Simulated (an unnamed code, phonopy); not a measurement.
# How Be2C (Fm-3m) expands on warming, part 3 of 3

Wanted: α(T), C_P(T) and B(T) of Be2C in the quasi-harmonic approximation.

Experimental results on record:
- heat capacity C_P per formula unit 43.3 J/mol/K near room temperature (given in “High-Throughput Prediction of Finite-Temperature Properties using the Quasi-Harmonic Approximation”, 2016, arXiv:1603.06924)

unnamed code; DFT RPBE, scalar-relativistic, plane waves, PAW.

So far, principal linear expansion coefficients at 298 K (× 1e-6/K): step 5 (the quasi-harmonic study, q-mesh 2×2×2) 7.78. The relaxed cell has a = 4.359 Å (conventional setting).

The database entry behind the starting cell differs from later determinations by our own check (0.1 to 0.3 % short, probably kX units), so it need not match the best structure at ambient conditions.

## 7. Phonons on strained cells, q-mesh 4×4×4

Thermal expansion follows from how the free energy of the vibrations (and of the electrons in a metal) changes with strain, so the program makes strained cells, their phonons and a fit in one run.

This step: DFT RPBE, scalar-relativistic, plane waves, PAW (unnamed code).

input.yaml

```yaml
crystal:
  lattice:
    - [0.0, 2.1793649655, 2.1793649655]
    - [2.1793649655, 0.0, 2.1793649655]
    - [2.1793649655, 2.1793649655, 0.0]
  atoms:
    - { symbol: Be, position: [0.25, 0.25, 0.25] }
    - { symbol: Be, position: [0.75, 0.75, 0.75] }
    - { symbol: C, position: [0.0, 0.0, 0.0] }
kpoints:
  mp_grid: { grid: [12, 12, 12] }
hamiltonian:
  xc: rpbe
scf:
  occupations: { method: fixed }
output:
  eigenvalues: true
phonons:
  method: dfpt
  qmesh: [4, 4, 4]
  temperatures: { t_max: 1200.0, t_step: 50 }
  thermal_expansion: {}
```

Started as:

```console
dft run input.yaml --threads 4 --pin off --max-ram 8192MiB --backend cpu --events-out ev --progress --plain --runs-dir out
```

Numbers of over 12 decimals in the logs are rounded to 6 here.

The log of the run:

```text
[...]
Crystal: 3 atoms, lattice volume = 20.702 Å³
Basis set: ecut = 487.2 eV, 531 PW (Γ), exchange–correlation on 48×48×48 points (8 copies of the dense FFT grid, shifted against one another)
Bands: 8, of which v1, the nominal top of the filled ones, is band 4 counted from 1 (3 counted from 0)
Symmetry: 48 space group operations
[...]
k-points: 72 of 1728
[...]
SCF iter   1: F=—  HF=-440.224602 eV  |F-HF|=—  |Δ(HF+E_count)|=         —  Δρ=2.43e-3  dr2=5.91e-4  ethr=1.77e-3  ⟨swp⟩=4.3  Hψ=3804  notcnv=0  defer=77
[...]
SCF iter   7: F=-440.224895 eV  HF=-440.224895 eV  |F-HF|=1.71e-13  |Δ(HF+E_count)|=  6.54e-11  Δρ=7.84e-8  dr2=1.15e-12  ethr=1.00e-12  ⟨swp⟩=5.9  Hψ=2806  notcnv=0
SCF 1 converged in 7 iterations: F = -440.224895 eV  dr2 = 1.15e-12
[...]
relax step   1: F+E_penalty+E_count = -440.22489526 eV  Δ(F+E_penalty+E_count) = +0.000e0 eV  max|allowed force component| = 3.392e-17 eV/Å  Δτ_max = 0.0000 Å  (7 SCF iters, accepted)
SCF converged after 7 iterations
Free energy (F): -440.224895 eV
[...]
Internal energy: -440.224895 eV  (E = F + TS)
E sigma→0 (E₀):  -440.224895 eV
Fermi energy:    9.457214 eV
[...]
--- Stress (GPa, compression-positive) ---
       -0.002770       0.000000       0.000000
        0.000000      -0.002770       0.000000
        0.000000       0.000000      -0.002770
  P = ⅓ Tr σ = -0.0028 GPa (-0.028 kbar)
--- Band table (eV; the first three rows and the last of 72) ---
[...]
── thermal expansion: 3 new cells, 3 in all ──
thermal expansion: relaxation of cell 2
thermal expansion: relaxation of cell 3
── thermal expansion: 2 new cells, 5 in all ──
thermal expansion: relaxation of cell 4
thermal expansion: lower-state search of cell 4
thermal expansion: electrons of cell 4
thermal expansion: phonons of cell 4
thermal expansion: relaxation of cell 5
thermal expansion: electrons of cell 1
thermal expansion: electrons of cell 2
thermal expansion: electrons of cell 3
thermal expansion: electrons of cell 5
thermal expansion: phonons of cell 5
── thermal expansion: 6 new cells, 11 in all ──
thermal expansion: relaxation of cell 6
thermal expansion: relaxation of cell 7
thermal expansion: relaxation of cell 8
thermal expansion: relaxation of cell 9
thermal expansion: relaxation of cell 10
thermal expansion: relaxation of cell 11
thermal expansion: electrons of cell 6
thermal expansion: electrons of cell 7
thermal expansion: electrons of cell 8
thermal expansion: electrons of cell 9
thermal expansion: electrons of cell 10
thermal expansion: electrons of cell 11
thermal expansion: phonons of cell 6
thermal expansion: phonons of cell 7
thermal expansion: phonons of cell 8
--- Relaxed structure (1 steps of the walk, 1 accepted, 0 SCFs on fresh bases) ---
  F+E_penalty+E_count = -440.22489526 eV   max|allowed force component| = 3.392e-17 eV/Å
  atoms:
    - { symbol: Be, position: [0.25, 0.25, 0.25] }
    - { symbol: Be, position: [0.750000, 0.750000, 0.750000] }
    - { symbol: C, position: [0.0, 0.0, 0.0] }
--- Thermal expansion: 11 cells in 3 rounds, 0 GPa ---
  no lower state was reached at cell 4
  without vibrations: a 3.08207, b 3.08207, c 3.08207 Å, V 20.7020 Å³, B 194.28 GPa
  at 0 K: a 3.09988, b 3.09988, c 3.09988 Å, V 21.0630 Å³, B 187.08 GPa
  zero-point expansion: a +0.578, b +0.578, c +0.578, V +1.743 %
[...]
0.00    3.09988    3.09988    3.09988    21.0630 |    0.00    0.00    0.00    0.00 |    8.81 |     0.000     0.000 |   187.08   187.08
   150.00    3.10016    3.10016    3.10016    21.0686 |    2.38    2.38    2.38    7.15 |   15.94 |    12.102    12.084 |   186.64   186.92
   298.15    3.10260    3.10260    3.10260    21.1185 |    7.92    7.92    7.92   23.77 |       - |    40.862    40.468 |   183.86   185.65
   400.00    3.10551    3.10551    3.10551    21.1779 |   10.29   10.29   10.29   30.86 |   27.62 |    53.058    52.178 |   181.19   184.24
   550.00    3.11083    3.11083    3.11083    21.2870 |   12.37   12.37   12.37   37.10 |   31.69 |    63.233    61.517 |   176.81   181.75
   700.00    3.11693    3.11693    3.11693    21.4125 |   13.67   13.67   13.67   41.01 |   34.64 |    68.893    66.280 |   172.15   178.94
   850.00    3.12356    3.12356    3.12356    21.5495 |   14.64   14.64   14.64   43.92 |   36.98 |    72.518    68.958 |   167.30   175.93
  1000.00    3.13063    3.13063    3.13063    21.6960 |   15.47   15.47   15.47   46.42 |   38.97 |    75.162    70.593 |   162.26   172.76
  1150.00    3.13809    3.13809    3.13809    21.8515 |   16.26   16.26   16.26   48.79 |   40.75 |    77.316    71.658 |   157.05   169.45
  1200.00    3.14067    3.14067    3.14067    21.9053 |   16.53   16.53   16.53   49.58 |   41.32 |    77.974    71.932 |   155.28   168.32
[...]
vibrations' free energy: its fit leaves 0.0002 meV an atom at the most
[...]
free energies summed between the sampled wave vectors
[...]
band gaps on the cells' k-points are 1.109 to 1.163 eV
```

Run time: 5.1 min. Hardware: 4 threads of Intel Xeon Platinum 8488C (Sapphire Rapids), shared host; peak memory 1.2 GiB; 19 min of CPU time.

This step gave:

```yaml
volume_expansion_coefficient_at_298_k: 23.77 1e-6/K
c_p_at_298_k: 13.62 J/mol-atom/K
entropy_at_298_k: 7.168 J/mol-atom/K
isothermal_bulk_modulus_at_298_k: 183.9 GPa
grueneisen_parameter_at_298_k: 1.373
volume_at_298_k: 7.040 Å³/atom
principal_linear_expansion_coefficients_at_298_k: 7.923, 7.923, 7.923 1e-6/K
```

Strained cells of the study; zero-point energy where phonons were solved; the pressures are stresses at a fixed cutoff and can carry an offset from the finite basis. Expansion cells, by row:

| cell | \|a\| (Å) | \|b\| (Å) | \|c\| (Å) | V (Å³/atom) | E - E_lowest (meV/atom) | pressure, compression positive (GPa) | gap (eV) | zero-point energy (meV/atom) |
| --- | --- | --- | --- | --- | --- | --- | --- | --- |
| 1 | 3.082 | 3.082 | 3.082 | 6.901 | 0 | -0.013 | 1.151 | - |
| 2 | 3.107 | 3.107 | 3.107 | 7.068 | 2.365 | -4.466 | 1.142 | - |
| 3 | 3.058 | 3.058 | 3.058 | 6.738 | 2.417 | 4.829 | 1.161 | - |
| 4 | 3.082 | 3.082 | 3.082 | 6.902 | 0 | -0.038 | 1.151 | 111.8 |
| 5 | 3.098 | 3.098 | 3.098 | 7.006 | 0.947 | -2.868 | 1.145 | 109.7 |
| 6 | 3.121 | 3.121 | 3.121 | 7.163 | 5.697 | -6.788 | 1.136 | 106.5 |
| 7 | 3.14 | 3.14 | 3.14 | 7.297 | 12.67 | -9.839 | 1.128 | 103.9 |
| 8 | 3.159 | 3.159 | 3.159 | 7.433 | 22.28 | -12.69 | 1.12 | 101.3 |
| 9 | 3.052 | 3.052 | 3.052 | 6.698 | 3.767 | 6.085 | 1.163 | - |
| 10 | 3.067 | 3.067 | 3.067 | 6.799 | 0.926 | 2.945 | 1.157 | - |
| 11 | 3.185 | 3.185 | 3.185 | 7.613 | 38.45 | -16.07 | 1.109 | - |

Quasi-harmonic; a, b, c are the run's own cell vectors. Expansion, by row:

| T (K) | a (Å) | b (Å) | c (Å) | alpha (deg) | beta (deg) | gamma (deg) | cell volume (Å³/cell) | alpha_a (1e-6/K) | alpha_b (1e-6/K) | alpha_c (1e-6/K) | alpha_V (1e-6/K) | C_P (J/mol-atom/K) | C_V (J/mol-atom/K) | S (J/mol-atom/K) | B_T (GPa) | B_S (GPa) | Grueneisen | extrapolation | fit error (1e-6/K) |
| --- | --- | --- | --- | --- | --- | --- | --- | --- | --- | --- | --- | --- | --- | --- | --- | --- | --- | --- | --- |
| 0 | 3.1 | 3.1 | 3.1 | 60 | 60 | 60 | 21.06 | 0 | 0 | 0 | 0 | 0 | 0 | 0 | 187.1 | 187.1 | - | 0 | 0 |
| 50 | 3.1 | 3.1 | 3.1 | 60 | 60 | 60 | 21.06 | 0.05 | 0.05 | 0.05 | 0.14 | 0.085 | 0.085 | 0.024 | 187.1 | 187.1 | 1.285 | 0 | 0 |
| 100 | 3.1 | 3.1 | 3.1 | 60 | 60 | 60 | 21.06 | 0.71 | 0.71 | 0.71 | 2.12 | 1.201 | 1.2 | 0.323 | 187 | 187.1 | 1.4 | 0 | 0 |
| 150 | 3.1 | 3.1 | 3.1 | 60 | 60 | 60 | 21.07 | 2.38 | 2.38 | 2.38 | 7.15 | 4.034 | 4.028 | 1.3 | 186.6 | 186.9 | 1.402 | 0 | 0 |
| 200 | 3.101 | 3.101 | 3.101 | 60 | 60 | 60 | 21.08 | 4.45 | 4.45 | 4.45 | 13.36 | 7.588 | 7.56 | 2.944 | 185.9 | 186.6 | 1.39 | 0 | 0 |
| 250 | 3.102 | 3.102 | 3.102 | 60 | 60 | 60 | 21.1 | 6.38 | 6.38 | 6.38 | 19.13 | 10.93 | 10.86 | 5.005 | 185 | 186.2 | 1.38 | 0 | 0.01 |
| 298.1 | 3.103 | 3.103 | 3.103 | 60 | 60 | 60 | 21.12 | 7.92 | 7.92 | 7.92 | 23.77 | 13.62 | 13.49 | 7.168 | 183.9 | 185.7 | 1.373 | 0 | 0.01 |
| 300 | 3.103 | 3.103 | 3.103 | 60 | 60 | 60 | 21.12 | 7.98 | 7.98 | 7.98 | 23.93 | 13.71 | 13.58 | 7.252 | 183.8 | 185.6 | 1.373 | 0 | 0.01 |
| 350 | 3.104 | 3.104 | 3.104 | 60 | 60 | 60 | 21.15 | 9.26 | 9.26 | 9.26 | 27.78 | 15.94 | 15.73 | 9.54 | 182.6 | 185 | 1.369 | 0 | 0.01 |
| 400 | 3.106 | 3.106 | 3.106 | 60 | 60 | 60 | 21.18 | 10.29 | 10.29 | 10.29 | 30.86 | 17.69 | 17.39 | 11.79 | 181.2 | 184.2 | 1.367 | 0 | 0.01 |
| 450 | 3.107 | 3.107 | 3.107 | 60 | 60 | 60 | 21.21 | 11.11 | 11.11 | 11.11 | 33.34 | 19.07 | 18.69 | 13.95 | 179.8 | 183.5 | 1.366 | 0 | 0.01 |
| 500 | 3.109 | 3.109 | 3.109 | 60 | 60 | 60 | 21.25 | 11.8 | 11.8 | 11.8 | 35.39 | 20.18 | 19.7 | 16.02 | 178.3 | 182.6 | 1.366 | 0 | 0.01 |
| 550 | 3.111 | 3.111 | 3.111 | 60 | 60 | 60 | 21.29 | 12.37 | 12.37 | 12.37 | 37.1 | 21.08 | 20.51 | 17.99 | 176.8 | 181.8 | 1.367 | 0 | 0.01 |
| 600 | 3.113 | 3.113 | 3.113 | 60 | 60 | 60 | 21.33 | 12.86 | 12.86 | 12.86 | 38.57 | 21.82 | 21.15 | 19.86 | 175.3 | 180.8 | 1.369 | 0 | 0.01 |
| 650 | 3.115 | 3.115 | 3.115 | 60 | 60 | 60 | 21.37 | 13.29 | 13.29 | 13.29 | 39.86 | 22.44 | 21.67 | 21.63 | 173.7 | 179.9 | 1.371 | 0 | 0.01 |
| 700 | 3.117 | 3.117 | 3.117 | 60 | 60 | 60 | 21.41 | 13.67 | 13.67 | 13.67 | 41.01 | 22.96 | 22.09 | 23.31 | 172.2 | 178.9 | 1.373 | 0 | 0.01 |
| 750 | 3.119 | 3.119 | 3.119 | 60 | 60 | 60 | 21.46 | 14.02 | 14.02 | 14.02 | 42.05 | 23.42 | 22.45 | 24.91 | 170.6 | 178 | 1.376 | 0 | 0.01 |
| 800 | 3.121 | 3.121 | 3.121 | 60 | 60 | 60 | 21.5 | 14.34 | 14.34 | 14.34 | 43.01 | 23.82 | 22.74 | 26.43 | 168.9 | 176.9 | 1.379 | 0 | 0.01 |
| 850 | 3.124 | 3.124 | 3.124 | 60 | 60 | 60 | 21.55 | 14.64 | 14.64 | 14.64 | 43.92 | 24.17 | 22.99 | 27.89 | 167.3 | 175.9 | 1.383 | 0 | 0.02 |
| 900 | 3.126 | 3.126 | 3.126 | 60 | 60 | 60 | 21.6 | 14.93 | 14.93 | 14.93 | 44.78 | 24.49 | 23.2 | 29.28 | 165.6 | 174.9 | 1.386 | 0 | 0.02 |
| 950 | 3.128 | 3.128 | 3.128 | 60 | 60 | 60 | 21.65 | 15.21 | 15.21 | 15.21 | 45.62 | 24.78 | 23.38 | 30.61 | 164 | 173.8 | 1.39 | 0 | 0.02 |
| 1000 | 3.131 | 3.131 | 3.131 | 60 | 60 | 60 | 21.7 | 15.47 | 15.47 | 15.47 | 46.42 | 25.05 | 23.53 | 31.89 | 162.3 | 172.8 | 1.394 | 0 | 0.02 |
| 1050 | 3.133 | 3.133 | 3.133 | 60 | 60 | 60 | 21.75 | 15.74 | 15.74 | 15.74 | 47.22 | 25.31 | 23.66 | 33.12 | 160.5 | 171.7 | 1.398 | 0 | 0.01 |
| 1100 | 3.136 | 3.136 | 3.136 | 60 | 60 | 60 | 21.8 | 16 | 16 | 16 | 48.01 | 25.55 | 23.78 | 34.3 | 158.8 | 170.6 | 1.403 | 0 | 0.01 |
| 1150 | 3.138 | 3.138 | 3.138 | 60 | 60 | 60 | 21.85 | 16.26 | 16.26 | 16.26 | 48.79 | 25.77 | 23.89 | 35.44 | 157.1 | 169.4 | 1.407 | 0 | 0.02 |
| 1200 | 3.141 | 3.141 | 3.141 | 60 | 60 | 60 | 21.91 | 16.53 | 16.53 | 16.53 | 49.58 | 25.99 | 23.98 | 36.54 | 155.3 | 168.3 | 1.412 | 0 | 0.02 |

Table of expansion coefficient by temperature; values in 1e-6/K:

| temperature (K) | volume | principal 1 |
| --- | --- | --- |
| 0 | 0 | 0 |
| 50 | 0.14 | 0.05 |
| 100 | 2.12 | 0.71 |
| 150 | 7.15 | 2.38 |
| 200 | 13.4 | 4.45 |
| 250 | 19.1 | 6.38 |
| 298 | 23.8 | 7.92 |
| 300 | 23.9 | 7.98 |
| 350 | 27.8 | 9.26 |
| 400 | 30.9 | 10.3 |
| 450 | 33.3 | 11.1 |
| 500 | 35.4 | 11.8 |
| 550 | 37.1 | 12.4 |
| 600 | 38.6 | 12.9 |
| 650 | 39.9 | 13.3 |
| 700 | 41.0 | 13.7 |
| 750 | 42.0 | 14.0 |
| 800 | 43.0 | 14.3 |
| 850 | 43.9 | 14.6 |
| 900 | 44.8 | 14.9 |
| 950 | 45.6 | 15.2 |
| 1000 | 46.4 | 15.5 |
| 1050 | 47.2 | 15.7 |
| 1100 | 48.0 | 16 |
| 1150 | 48.8 | 16.3 |
| 1200 | 49.6 | 16.5 |

Changing the q-mesh (2×2×2 → 4×4×4) takes the volume expansion at 298 K from 23.3 to 23.8 × 10⁻⁶/K and B_T from 184 to 184 GPa.

## 8. Quasi-harmonic fit by phonopy

This step: DFT RPBE, scalar-relativistic, plane waves, PAW (phonopy 4.10.0).

Numbers from this step:

```yaml
volume_expansion_coefficient_at_300_k: 23.77 1e-6/K
isothermal_bulk_modulus_at_300_k: 183.8 GPa
c_p_at_300_k: 13.66 J/mol-atom/K
grueneisen_parameter_at_300_k: 1.364
```

The energy (each curve on its own zero) by volume; values in meV/atom:

| volume (Å³/atom) | static | F at 0 K | F at 300 K | F at 1200 K |
| --- | --- | --- | --- | --- |
| 6.902 | 0 | 5.18 | 6.01 | 15.9 |
| 7.006 | 0.95 | 3.98 | 4.5 | 10.5 |
| 7.163 | 5.7 | 5.58 | 5.6 | 5.57 |
| 7.297 | 12.7 | 9.92 | 9.49 | 4.25 |
| 7.433 | 22.3 | 16.9 | 16 | 5.36 |

Phonopy-qha, vinet fit of F(V) at each temperature. Qha vinet, by row:

| T (K) | fitted volume (Å³/atom) | alpha_V (1e-6/K) | B_T (GPa) | C_P (J/mol-atom/K) | Grueneisen |
| --- | --- | --- | --- | --- | --- |
| 100 | 7.021 | 2.65 | 187 | 1.238 | 1.748 |
| 150 | 7.023 | 7.35 | 186.6 | 3.981 | 1.44 |
| 200 | 7.027 | 13.28 | 185.9 | 7.498 | 1.382 |
| 250 | 7.032 | 18.96 | 185 | 10.85 | 1.368 |
| 300 | 7.04 | 23.77 | 183.8 | 13.66 | 1.364 |
| 350 | 7.049 | 27.65 | 182.5 | 15.9 | 1.363 |
| 400 | 7.059 | 30.76 | 181.2 | 17.67 | 1.362 |
| 450 | 7.071 | 33.27 | 179.8 | 19.07 | 1.363 |
| 500 | 7.083 | 35.33 | 178.3 | 20.18 | 1.364 |
| 550 | 7.096 | 37.06 | 176.8 | 21.08 | 1.366 |
| 600 | 7.109 | 38.54 | 175.3 | 21.82 | 1.368 |
| 650 | 7.123 | 39.83 | 173.7 | 22.45 | 1.37 |
| 700 | 7.138 | 40.99 | 172.2 | 22.97 | 1.373 |
| 750 | 7.152 | 42.03 | 170.6 | 23.43 | 1.376 |
| 800 | 7.168 | 43 | 168.9 | 23.83 | 1.379 |
| 850 | 7.183 | 43.91 | 167.3 | 24.18 | 1.383 |
| 900 | 7.199 | 44.78 | 165.7 | 24.5 | 1.386 |
| 950 | 7.215 | 45.61 | 164 | 24.79 | 1.39 |
| 1000 | 7.232 | 46.42 | 162.3 | 25.06 | 1.394 |
| 1050 | 7.249 | 47.21 | 160.6 | 25.31 | 1.399 |
| 1100 | 7.266 | 48 | 158.8 | 25.55 | 1.403 |
| 1150 | 7.284 | 48.79 | 157.1 | 25.78 | 1.408 |

The volume expansion coefficient by temperature; values in 1e-6/K:

| temperature (K) | phonopy-qha, Vinet | unnamed code's own study |
| --- | --- | --- |
| 100 | 2.65 | 2.12 |
| 150 | 7.35 | 7.15 |
| 200 | 13.3 | 13.4 |
| 250 | 19.0 | 19.1 |
| 300 | 23.8 | 23.9 |
| 350 | 27.6 | 27.8 |
| 400 | 30.8 | 30.9 |
| 450 | 33.3 | 33.3 |
| 500 | 35.3 | 35.4 |
| 550 | 37.1 | 37.1 |
| 600 | 38.5 | 38.6 |
| 650 | 39.8 | 39.9 |
| 700 | 41.0 | 41.0 |
| 750 | 42.0 | 42.0 |
| 800 | 43 | 43.0 |
| 850 | 43.9 | 43.9 |
| 900 | 44.8 | 44.8 |
| 950 | 45.6 | 45.6 |
| 1000 | 46.4 | 46.4 |
| 1050 | 47.2 | 47.2 |
| 1100 | 48 | 48.0 |
| 1150 | 48.8 | 48.8 |

The fit gives a volume expansion of 23.8 × 10⁻⁶/K at 300 K, against 23.8 at 298 K from the study itself, whose static fit uses more cells.

## 9. Results

* settings of these figures: RPBE, 487.2 eV, k 12×12×12, q 4×4×4
* volume expansion coefficient at 298 K: 23.77 1e-6/K
* C_P at 298 K: 13.62 J/mol-atom/K
* entropy at 298 K: 7.168 J/mol-atom/K
* isothermal bulk modulus at 298 K: 183.9 GPa
* Grüneisen parameter at 298 K: 1.373
* volume at 298 K: 7.040 Å³/atom
* principal linear expansion coefficients at 298 K: 7.923, 7.923, 7.923 1e-6/K

In words: Near room temperature Be2C expands by 23.8 × 10⁻⁶/K in volume by RPBE, with C_P = 13.6 J/(mol K) per mole of atoms and B_T = 184 GPa. C_P at room temperature is 55 % of the classical 3R an atom, so the stiffest modes are still partly frozen out. A measured heat capacity per formula unit near room temperature is 43.3 J/mol/K (arXiv:1603.06924); the calculated 40.9 J/mol/K differs by -6 %. Changing the q-mesh moves the volume expansion at 298 K between 23.3 and 23.8 × 10⁻⁶/K, while the CPU time spans a factor of 4.5. The interpolation has no quadrupole term, so branches near the zone centre are less sure, since this crystal has sites that are not centres of inversion. The PAW files were made for PBE and are used here under another functional, for which the program regenerates the frozen cores.

[Logs are printed without paths, hosts, clocks, repeated set-up lines and the standing remarks that a program may print on its own settings, such as how far it seeks lower states.]

[Hosts, paths, dates, database ids (printed as entryN), source tags and the programs' standing remarks are cut or masked in the printed files.]

[A step with changed settings may run another functional than the one named; its input shows which.]
